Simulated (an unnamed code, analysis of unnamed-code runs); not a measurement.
# BaLiF3 (Pm-3m), nudged elastic band: Li_i by the interstitialcy path (q = +1)

Aim: the barrier of one jump in BaLiF3 (Pm-3m) at charge +1: Li_i by the interstitialcy path. The model is a cell of 40 host atoms with 1 Li put in; Li is the atom that moves.

Program: the unnamed code. Level of theory: plane-wave PAW DFT, PBEsol; nudged elastic band between two relaxed defect structures at fixed charge in a uniform background. Results are calculated unless marked as measured.

## 1. Set-up

The cell holds 41 atoms: 8 Ba, 9 Li and 24 F. Cell: a = 7.917 Å, b = 7.917 Å, c = 7.917 Å, α = 90.0°, β = 90.0°, γ = 90.0°. It derives from BaLiF3 (space group Pm-3m). Nearest the centre at fractional (0.125, 0.250, 0.125): Li2 at 1.40 Å, F3 at 1.40 Å, F4 at 1.40 Å, Li41 at 1.40 Å, F5 at 2.42 Å, Ba11 at 2.42 Å, F15 at 2.42 Å, Ba1 at 2.42 Å. The cell carries charge +1.

The cell's shortest repeat is 7.9 Å.

## 2. Relaxation of the start point, charge +1

A barrier is counted from a minimum, so both ends are relaxed first. Small random displacements break the symmetry of the ideal sites, so that the defect can distort if it gains by it. The charge of +1 is set by the electron count, and a uniform background keeps the cell neutral.

qp1.start/input.yaml reads:

```yaml
crystal:
  lattice:
    - [7.91722089, 0.0, 0.0]
    - [0.0, 7.91722089, 0.0]
    - [0.0, 0.0, 7.91722089]
  atoms:
    - { symbol: Ba, position: [0.0, 0.0, 0.0] }
    - { symbol: Li, position: [0.25, 0.25, 0.25] }
    - { symbol: F, position: [0.0, 0.25, 0.25] }
    - { symbol: F, position: [0.25, 0.25, 0.0] }
    - { symbol: F, position: [0.25, 0.0, 0.25] }
    - { symbol: Ba, position: [0.0, 0.0, 0.5] }
    - { symbol: Li, position: [0.25, 0.25, 0.75] }
    - { symbol: F, position: [0.0, 0.25, 0.75] }
    - { symbol: F, position: [0.25, 0.25, 0.5] }
    - { symbol: F, position: [0.25, 0.0, 0.75] }
    - { symbol: Ba, position: [0.0, 0.5, 0.0] }
    - { symbol: Li, position: [0.25, 0.75, 0.25] }
    - { symbol: F, position: [0.0, 0.75, 0.25] }
    - { symbol: F, position: [0.25, 0.75, 0.0] }
    - { symbol: F, position: [0.25, 0.5, 0.25] }
    - { symbol: Ba, position: [0.0, 0.5, 0.5] }
    - { symbol: Li, position: [0.25, 0.75, 0.75] }
    - { symbol: F, position: [0.0, 0.75, 0.75] }
    - { symbol: F, position: [0.25, 0.75, 0.5] }
    - { symbol: F, position: [0.25, 0.5, 0.75] }
    - { symbol: Ba, position: [0.5, 0.0, 0.0] }
    - { symbol: Li, position: [0.75, 0.25, 0.25] }
    - { symbol: F, position: [0.5, 0.25, 0.25] }
    - { symbol: F, position: [0.75, 0.25, 0.0] }
    - { symbol: F, position: [0.75, 0.0, 0.25] }
    - { symbol: Ba, position: [0.5, 0.0, 0.5] }
    - { symbol: Li, position: [0.75, 0.25, 0.75] }
    - { symbol: F, position: [0.5, 0.25, 0.75] }
    - { symbol: F, position: [0.75, 0.25, 0.5] }
    - { symbol: F, position: [0.75, 0.0, 0.75] }
    - { symbol: Ba, position: [0.5, 0.5, 0.0] }
    - { symbol: Li, position: [0.75, 0.75, 0.25] }
    - { symbol: F, position: [0.5, 0.75, 0.25] }
    - { symbol: F, position: [0.75, 0.75, 0.0] }
    - { symbol: F, position: [0.75, 0.5, 0.25] }
    - { symbol: Ba, position: [0.5, 0.5, 0.5] }
    - { symbol: Li, position: [0.75, 0.75, 0.75] }
    - { symbol: F, position: [0.5, 0.75, 0.75] }
    - { symbol: F, position: [0.75, 0.75, 0.5] }
    - { symbol: F, position: [0.75, 0.5, 0.75] }
    - { symbol: Li, position: [0.0, 0.25, 0.0] }
total_charge: 1
basis:
  ecutwfc: 420
  xc_grid: 2
hamiltonian:
  xc: pbesol
kpoints:
  mp_grid: { grid: [1, 1, 1], shift: [0.25, 0.25, 0.25] }
scf:
  occupations: { method: fixed }
  max_iter: 100
output:
  forces: true
relax:
  f_tol: 0.02
  max_steps: 70
  random_displacement: { amplitude: 0.03, seed: 1132 }
```

Launch:

```
> dft run input.yaml --threads 4 --pin off --max-ram 7536MiB --backend cpu --events-out ev --progress --plain --runs-dir out
```

Numbers of over 12 decimals in the logs are rounded to 6 here.

The program printed:

```text
[... repeated set-up lines and file paths are left out, and long positions are rounded to six places ...]
The last accepted step is kept in <dir> (removed where the run ends without a failure and the disk answers)
Engine: dft, aarch64-unknown-linux-gnu
Pseudopotentials: kind: paw
Pseudopotential: Ba, paw, valence charge 10, recommended cutoff 420 eV (normal), Ba.paw
Pseudopotential: Li, paw, valence charge 3, recommended cutoff 420 eV (normal), Li.paw
Pseudopotential: F, paw, valence charge 7, recommended cutoff 420 eV (normal), F.paw
Functional definition: PBEsol
  exchange = pbesol_x
  correlation = pbesol_c
Crystal: 41 atoms, lattice volume = 496.270 Å³
Basis set: ecut = 420 eV, 9771 PW (Γ), exchange–correlation on 108×108×108 points (8 copies of the dense FFT grid, shifted against one another)
Bands: 178, of which v1, the nominal top of the filled ones, is band 137 counted from 1 (136 counted from 0)
Symmetry: 1 space group operations
k-points: 1
Non-local potential: Ba, projectors of the file, l = 0: 3, l = 1: 2, l = 2: 2, l = 3: 2
Non-local potential: Li, projectors of the file, l = 0: 3, l = 1: 2, l = 2: 1
Non-local potential: F, projectors of the file, l = 0: 2, l = 1: 2, l = 2: 1
PAW form: soft (Blöchl's): semilocal exchange-correlation on the pseudo side does not see the compensation charge
PAW frozen core: Ba, regenerated for the run's functional, and the local potential with it (the file was generated under x = pbe(κ = 0.804, μ = 0.219515), c = pbe(β = 0.066725))
PAW frozen core: F, regenerated for the run's functional, and the local potential with it (the file was generated under x = pbe(κ = 0.804, μ = 0.219515), c = pbe(β = 0.066725))
PAW one-centre angular grid: Ba, 194 points (default); XC on 64 Gauss nodes
PAW one-centre angular grid: Li, 110 points (default); XC on 64 Gauss nodes
PAW one-centre angular grid: F, 110 points (default); XC on 64 Gauss nodes
Initial density: superposition of atomic densities (neutral atoms scaled as one to the charged cell's electrons: chi_scale 0, normalization atom), corrected by the library's trained network
Initial wavefunctions: pseudopotential atomic-orbital guess
Functional: x = pbesol(κ = 0.804, μ = 0.123457), c = pbesol(β = 0.046)
SCF iter   1: F=—  HF=-68017.712550 eV  |F-HF|=—  |Δ(HF+E_count)|=         —  Δρ=6.34e-3  dr2=2.39e-1  ethr=1.77e-3  ⟨swp⟩=6.0  Hψ=599  notcnv=0  defer=39
preconditioner: auto → Resta (q_TF=auto, 2.471 Å⁻¹)  ε∞=3.4  [insulator: Δε(μ)=7.098 eV  Ē_g=17.256 eV  n_scr=122 (ndim 8)  ℏωp=26.7 eV  f_vac=0.000  ε∞_Penn≈3.4]
SCF iter   2: F=—  HF=-68017.653412 eV  |F-HF|=—  |Δ(HF+E_count)|=   5.91e-2  Δρ=2.64e-3  dr2=5.56e-2  ethr=8.71e-5  ⟨swp⟩=4.0  Hψ=255  notcnv=0  defer=39
SCF iter   3: F=—  HF=-68017.642199 eV  |F-HF|=—  |Δ(HF+E_count)|=   1.12e-2  Δρ=1.42e-3  dr2=1.15e-2  ethr=2.03e-5  ⟨swp⟩=4.0  Hψ=285  notcnv=0  defer=36
automatic band count: iteration 3 solves 175 bands in place of 178: the levels show a gap, and the empty bands left out lie too high to hold charge; the band table lists the bands solved (type scf.n_extra_bands for more)
SCF iter   4: F=—  HF=-68017.639682 eV  |F-HF|=—  |Δ(HF+E_count)|=   2.52e-3  Δρ=4.18e-4  dr2=8.89e-4  ethr=4.18e-6  ⟨swp⟩=4.0  Hψ=259  notcnv=0  defer=36
SCF iter   5: F=—  HF=-68017.644234 eV  |F-HF|=—  |Δ(HF+E_count)|=   4.55e-3  Δρ=2.16e-4  dr2=1.32e-4  ethr=3.25e-7  ⟨swp⟩=2.0  Hψ=313  notcnv=0  defer=36
SCF iter   6: F=-68017.644207 eV  HF=-68017.644208 eV  |F-HF|=1.31e-7  |Δ(HF+E_count)|=   2.65e-5  Δρ=5.27e-5  dr2=9.78e-6  ethr=3.65e-9  ⟨swp⟩=4.0  Hψ=721  notcnv=0
SCF 1 converged in 6 iterations: F = -68017.644207 eV  dr2 = 9.78e-6
  greatest PAW one-centre occupation: 1.001 electrons in one spin orbital (limit 2), on the Li atom at site 40 (counted from 0), in its partial waves of l = 0
relax step   1: F+E_penalty+E_count = -68017.64420748 eV  Δ(F+E_penalty+E_count) = +0.000e0 eV  max|allowed force component| = 7.624e0 eV/Å  Δτ_max = 0.0000 Å  (6 SCF iters, dr2 threshold 1.00e-5 eV, accepted)
[... the SCF cycles and remarks between the steps are left out from here to the last step ...]
relax step   2: F+E_penalty+E_count = -68019.88679810 eV  Δ(F+E_penalty+E_count) = -2.243e0 eV  max|allowed force component| = 2.764e0 eV/Å  Δτ_max = 0.1938 Å  (6 SCF iters, dr2 threshold 1.00e-4 eV, accepted)
relax step   3: F+E_penalty+E_count = -68020.32977408 eV  Δ(F+E_penalty+E_count) = -4.430e-1 eV  max|allowed force component| = 6.620e-1 eV/Å  Δτ_max = 0.1968 Å  (6 SCF iters, dr2 threshold 1.00e-4 eV, accepted)
relax step   4: F+E_penalty+E_count = -68020.49665037 eV  Δ(F+E_penalty+E_count) = -1.669e-1 eV  max|allowed force component| = 2.541e-1 eV/Å  Δτ_max = 0.0772 Å  (6 SCF iters, dr2 threshold 2.74e-5 eV, accepted)
relax step   5: F+E_penalty+E_count = -68020.53407733 eV  Δ(F+E_penalty+E_count) = -3.743e-2 eV  max|allowed force component| = 1.593e-1 eV/Å  Δτ_max = 0.0216 Å  (5 SCF iters, dr2 threshold 4.03e-6 eV, accepted)
relax step   6: F+E_penalty+E_count = -68020.55764192 eV  Δ(F+E_penalty+E_count) = -2.356e-2 eV  max|allowed force component| = 5.144e-2 eV/Å  Δτ_max = 0.0419 Å  (5 SCF iters, dr2 threshold 3.74e-6 eV, accepted)
relax step   7: F+E_penalty+E_count = -68020.55915806 eV  Δ(F+E_penalty+E_count) = -1.516e-3 eV  max|allowed force component| = 2.191e-2 eV/Å  Δτ_max = 0.0069 Å  (6 SCF iters, accepted)
relax step   8: F+E_penalty+E_count = -68020.55901027 eV  Δ(F+E_penalty+E_count) = +1.478e-4 eV  max|allowed force component| = 3.477e-2 eV/Å  Δτ_max = 0.0198 Å  (6 SCF iters, rejected (line search))
SCF iter   1: F=—  HF=-68020.557105 eV  |F-HF|=—  |Δ(HF+E_count)|=         —  Δρ=8.79e-4  dr2=2.68e-3  ethr=6.66e-6  ⟨swp⟩=4.0  Hψ=321  notcnv=0  defer=36
automatic band count: iteration 1 solves 175 bands in place of 178: the levels show a gap, and the empty bands left out lie too high to hold charge; the band table lists the bands solved (type scf.n_extra_bands for more)
SCF iter   2: F=—  HF=-68020.556492 eV  |F-HF|=—  |Δ(HF+E_count)|=   6.13e-4  Δρ=4.40e-4  dr2=6.27e-4  ethr=9.80e-7  ⟨swp⟩=3.0  Hψ=276  notcnv=0  defer=36
SCF iter   3: F=—  HF=-68020.556341 eV  |F-HF|=—  |Δ(HF+E_count)|=   1.52e-4  Δρ=7.33e-5  dr2=1.84e-5  ethr=2.29e-7  ⟨swp⟩=2.0  Hψ=228  notcnv=0  defer=32
SCF iter   4: F=—  HF=-68020.560261 eV  |F-HF|=—  |Δ(HF+E_count)|=   3.92e-3  Δρ=4.79e-5  dr2=6.72e-6  ethr=6.70e-9  ⟨swp⟩=3.0  Hψ=281  notcnv=0  defer=32
SCF iter   5: F=—  HF=-68020.560260 eV  |F-HF|=—  |Δ(HF+E_count)|=   6.62e-7  Δρ=1.23e-5  dr2=4.91e-7  ethr=2.45e-9  ⟨swp⟩=2.0  Hψ=255  notcnv=0  defer=32
SCF iter   6: F=—  HF=-68020.560260 eV  |F-HF|=—  |Δ(HF+E_count)|=   1.81e-7  Δρ=6.32e-6  dr2=1.20e-7  ethr=3.65e-11  ⟨swp⟩=4.0  Hψ=590  notcnv=0
SCF iter   7: F=-68020.560260 eV  HF=-68020.560260 eV  |F-HF|=1.89e-10  |Δ(HF+E_count)|=   2.18e-8  Δρ=8.67e-7  dr2=2.88e-9  ethr=3.65e-11  ⟨swp⟩=4.0  Hψ=570  notcnv=0
SCF 9 converged in 7 iterations: F = -68020.560260 eV  dr2 = 2.88e-9
relax step   9: F+E_penalty+E_count = -68020.56026027 eV  Δ(F+E_penalty+E_count) = -1.102e-3 eV  max|allowed force component| = 5.357e-3 eV/Å  Δτ_max = 0.0099 Å  (7 SCF iters, accepted)
SCF converged after 7 iterations
Free energy (F): -68020.560260 eV
Harris-Foulkes:  -68020.560260 eV  (|F-HF|=1.89e-10)
Internal energy: -68020.560260 eV  (E = F + TS)
E sigma→0 (E₀):  -68020.560260 eV
Fermi energy:    5.117710 eV
--- Per-component energies (eV) ---
  E_band       = -1183.707603
  E_kinetic    = 6525.413876
  E_local      = -15192.205747  (includes V_loc(G=0)·N_el)
  E_nonlocal   = 1937.854300
  E_hartree    = 5598.926087
  E_xc         = -3340.323662
  E_vxc        = -3673.042408  (∫ρ·V_xc dr)
  E_paw        = -45946.884769  (= ΣΔE_a)
  E_vpaw       = -1979.631625  (= ΣTr[D̂ρ^β])
  E_aug_tail   = 0.049189  (compensation charges beyond the density's cutoff)
  E_ewald      = -17605.619622
  E_core_change = 2.230088  (= ΣΔE_core)
  E_smearing   = -0.000000  (= −TS)
  E_closure    = 0.000000  (closes the sum)
  E_deformation_potential = 18.644694  (in the stress; not in F)
  Σ components = -68020.560260   (vs F -68020.560260, Δ=0.00e0)
--- Forces (eV/Å), atoms counted from 1 ---
  atom   1  Ba    -0.00150857    -0.00257493    -0.00529654
  atom   2  Li    -0.00175133    -0.00056882    -0.00211959
  atom   3  F     -0.00040883    -0.00022104     0.00443354
  atom   4  F      0.00309121    -0.00052970     0.00093211
  atom   5  F      0.00037963     0.00228051     0.00197676
  [... 2 atoms left out ...]
  atom   8  F      0.00047563    -0.00075320    -0.00412131
  atom   9  F      0.00211984     0.00088648    -0.00005358
  [... 1 atom left out ...]
  atom  11  Ba     0.00214998     0.00535634     0.00287813
  [... 3 atoms left out ...]
  atom  15  F     -0.00012436    -0.00096926    -0.00023065
  [... 25 atoms left out ...]
  atom  41  Li     0.00141265    -0.00128902     0.00098260
  max |Σ_I F_I| component: 9.44e-5 eV/Å
--- Relaxed structure (9 steps of the walk, 8 accepted, 0 SCFs on fresh bases) ---
  F+E_penalty+E_count = -68020.56026027 eV   max|allowed force component| = 5.357e-3 eV/Å
  atoms:
    - { symbol: Ba, position: [-0.001508, -0.043659, -0.000845] }
    - { symbol: Li, position: [0.249527, 0.249717, 0.250380] }
    - { symbol: F, position: [-0.000224, 0.248621, 0.234708] }
    - { symbol: F, position: [0.233450, 0.248728, 0.000765] }
    - { symbol: F, position: [0.247741, -0.001812, 0.248443] }
    [... 2 atoms left out ...]
    - { symbol: F, position: [-0.000326, 0.251486, 0.767977] }
    - { symbol: F, position: [0.244548, 0.250537, 0.500445] }
    [... 1 atom left out ...]
    - { symbol: Ba, position: [-0.000490, 0.543754, -0.000161] }
    [... 3 atoms left out ...]
    - { symbol: F, position: [0.245979, 0.501807, 0.246823] }
    [... 25 atoms left out ...]
    - { symbol: Li, position: [0.000525, 0.250062, 0.002159] }
```

The job ended after 50 s (4 threads of Arm Neoverse N1, shared host; peak memory 0.75 GiB).

The steps of the relaxation:

```csv
step,energy less that of the first step (eV),largest force component (eV/Å)
1,0.0000,7.6238
2,-2.2426,2.7645
3,-2.6856,0.6620
4,-2.8524,0.2541
5,-2.8899,0.1593
6,-2.9134,0.0514
7,-2.9150,0.0219
8,-2.9148,0.0348
9,-2.9161,0.0054
```

Relaxation step 8 was tried and not accepted.

The atoms that moved most (Å, from the sites as typed, ahead of the random displacement, the mean shift of all atoms taken out):

```csv
atom,dx,dy,dz,length
Ba1,-0.008,-0.346,-0.009,0.346
Ba11,0.000,0.346,-0.004,0.346
F8,0.001,0.011,0.140,0.140
F24,0.136,0.010,0.003,0.137
F4,-0.127,-0.010,0.003,0.128
F3,0.002,-0.011,-0.124,0.124
Li37,-0.070,-0.002,-0.071,0.100
Li17,0.068,0.001,-0.069,0.097
```

Neighbours of Li41 at the end:

```csv
atom,distance (Å)
F3,1.841
F4,1.844
F24,1.851
F8,1.854
Ba11,2.325
Ba1,2.326
Li2,2.784
Li22,2.793
Li7,2.800
Li27,2.808
```

Numbers from this step:

| Quantity | Value |
| --- | --- |
| free energy | -68020.5603 eV |
| largest move from the ideal geometry of this structure, a common shift of the far atoms taken out | 0.3461 Å |

The relaxation gained 2.916 eV and ended with a largest force component of 0.0054 eV/Å.

## 3. Relaxation of the end point, charge +1

The end point is relaxed in the same cell and settings, so that the two energies compare.

qp1.end/input.yaml reads:

```yaml
crystal:
  lattice:
    - [7.91722089, 0.0, 0.0]
    - [0.0, 7.91722089, 0.0]
    - [0.0, 0.0, 7.91722089]
  atoms:
    - { symbol: Ba, position: [0.0, 0.0, 0.0] }
    - { symbol: Li, position: [0.625, 0.125, 0.375] }
    - { symbol: F, position: [0.0, 0.25, 0.25] }
    - { symbol: F, position: [0.25, 0.25, 0.0] }
    - { symbol: F, position: [0.25, 0.0, 0.25] }
[... 1 atom line left out ...]
    - { symbol: Li, position: [0.25, 0.25, 0.75] }
    - { symbol: F, position: [0.0, 0.25, 0.75] }
    - { symbol: F, position: [0.25, 0.25, 0.5] }
[... 1 atom line left out ...]
    - { symbol: Ba, position: [0.0, 0.5, 0.0] }
[... 3 atom lines left out ...]
    - { symbol: F, position: [0.25, 0.5, 0.25] }
[... 6 atom lines left out ...]
    - { symbol: Li, position: [0.75, 0.25, 0.25] }
[... 1 atom line left out ...]
    - { symbol: F, position: [0.75, 0.25, 0.0] }
[... 16 atom lines left out ...]
    - { symbol: Li, position: [0.25, 0.25, 0.25] }
total_charge: 1
basis:
  ecutwfc: 420
  xc_grid: 2
hamiltonian:
  xc: pbesol
kpoints:
  mp_grid: { grid: [1, 1, 1], shift: [0.25, 0.25, 0.25] }
scf:
  occupations: { method: fixed }
  max_iter: 100
output:
  forces: true
relax:
  f_tol: 0.02
  max_steps: 70
  random_displacement: { amplitude: 0.03, seed: 1132 }
```

The program printed:

```text
[...]
Crystal: 41 atoms, lattice volume = 496.270 Å³
Basis set: ecut = 420 eV, 9771 PW (Γ), exchange–correlation on 108×108×108 points (8 copies of the dense FFT grid, shifted against one another)
Bands: 178, of which v1, the nominal top of the filled ones, is band 137 counted from 1 (136 counted from 0)
Symmetry: 1 space group operations
k-points: 1
[...]
SCF iter   1: F=—  HF=-68016.725939 eV  |F-HF|=—  |Δ(HF+E_count)|=         —  Δρ=1.14e-2  dr2=8.93e-1  ethr=1.77e-3  ⟨swp⟩=7.0  Hψ=599  notcnv=0  defer=39
[...]
SCF iter   7: F=-68016.455078 eV  HF=-68016.455078 eV  |F-HF|=6.97e-8  |Δ(HF+E_count)|=   5.82e-6  Δρ=1.65e-5  dr2=1.45e-6  ethr=3.65e-9  ⟨swp⟩=5.0  Hψ=541  notcnv=0
SCF 1 converged in 7 iterations: F = -68016.455078 eV  dr2 = 1.45e-6
[...]
atom  22  Li    -0.00776293    -0.00902456     0.00563984
  [... 18 atoms left out ...]
  atom  41  Li     0.00081793    -0.00166299     0.00058087
  max |Σ_I F_I| component: 2.03e-4 eV/Å
--- Relaxed structure (7 steps of the walk, 7 accepted, 0 SCFs on fresh bases) ---
  F+E_penalty+E_count = -68020.84945799 eV   max|allowed force component| = 1.379e-2 eV/Å
  atoms:
    - { symbol: Ba, position: [0.000492, -0.001514, -0.000726] }
    - { symbol: Li, position: [0.650922, 0.151287, 0.348362] }
    - { symbol: F, position: [0.006074, 0.251739, 0.249460] }
    - { symbol: F, position: [0.250095, 0.246857, 0.000795] }
    - { symbol: F, position: [0.251996, -0.002273, 0.257591] }
    [... 2 atoms left out ...]
    - { symbol: F, position: [-0.000861, 0.247297, 0.748702] }
    - { symbol: F, position: [0.253206, 0.244147, 0.502402] }
    [... 1 atom left out ...]
    - { symbol: Ba, position: [0.007142, 0.507683, -0.007199] }
    [... 3 atoms left out ...]
    - { symbol: F, position: [0.250783, 0.499670, 0.252458] }
    [... 6 atoms left out ...]
    - { symbol: Li, position: [0.794651, 0.295310, 0.205520] }
    [... 18 atoms left out ...]
    - { symbol: Li, position: [0.248547, 0.248715, 0.251641] }
[key lines of the parts left out:]
SCF converged after 6 iterations
Free energy (F): -68020.849458 eV
Fermi energy:    5.165563 eV
```

It took 41 s on 4 threads; peak memory 0.76 GiB; 2.5 min of CPU time.

Relaxation path:

```csv
step,energy less that of the first step (eV),largest force component (eV/Å)
1,0.0000,9.2205
2,-2.6378,3.8710
3,-3.8920,0.9262
4,-4.3100,0.3893
5,-4.3908,0.0802
6,-4.3939,0.0303
7,-4.3944,0.0138
```

The atoms that moved most (Å, from the sites as typed, ahead of the random displacement, the mean shift of all atoms taken out):

```csv
atom,dx,dy,dz,length
Li22,0.357,0.358,-0.355,0.618
Ba26,-0.248,-0.248,0.246,0.428
Li2,0.209,0.208,-0.214,0.364
Li17,-0.071,-0.071,0.070,0.123
Ba11,0.061,0.060,-0.060,0.104
F19,-0.055,-0.056,0.058,0.098
F38,-0.056,-0.054,0.050,0.093
F10,-0.053,-0.056,0.049,0.092
```

Neighbours of Li41 at the end:

```csv
atom,distance (Å)
F3,1.920
F9,1.986
F4,1.986
F15,1.987
F5,1.988
F23,1.990
Li2,3.366
Ba36,3.421
Ba21,3.423
Ba1,3.431
Ba16,3.432
Ba31,3.447
Ba6,3.460
Ba11,3.472
```

Numbers from this step:

```
free energy                                                                                       : -68020.8495 eV
largest move from the ideal geometry of this structure, a common shift of the far atoms taken out : 0.6554 Å
```

The relaxation gained 4.394 eV and ended with a largest force component of 0.014 eV/Å. The end lies 0.289 eV below the start.

(Continued in part 2 of 2.)

[Logs are printed without paths, hosts, clocks, repeated set-up lines and the standing remarks that a program may print on its own settings, such as how far it seeks lower states.]

[Hosts, paths, dates, database ids (printed as entryN), source tags and the programs' standing remarks are cut or masked in the printed files.]
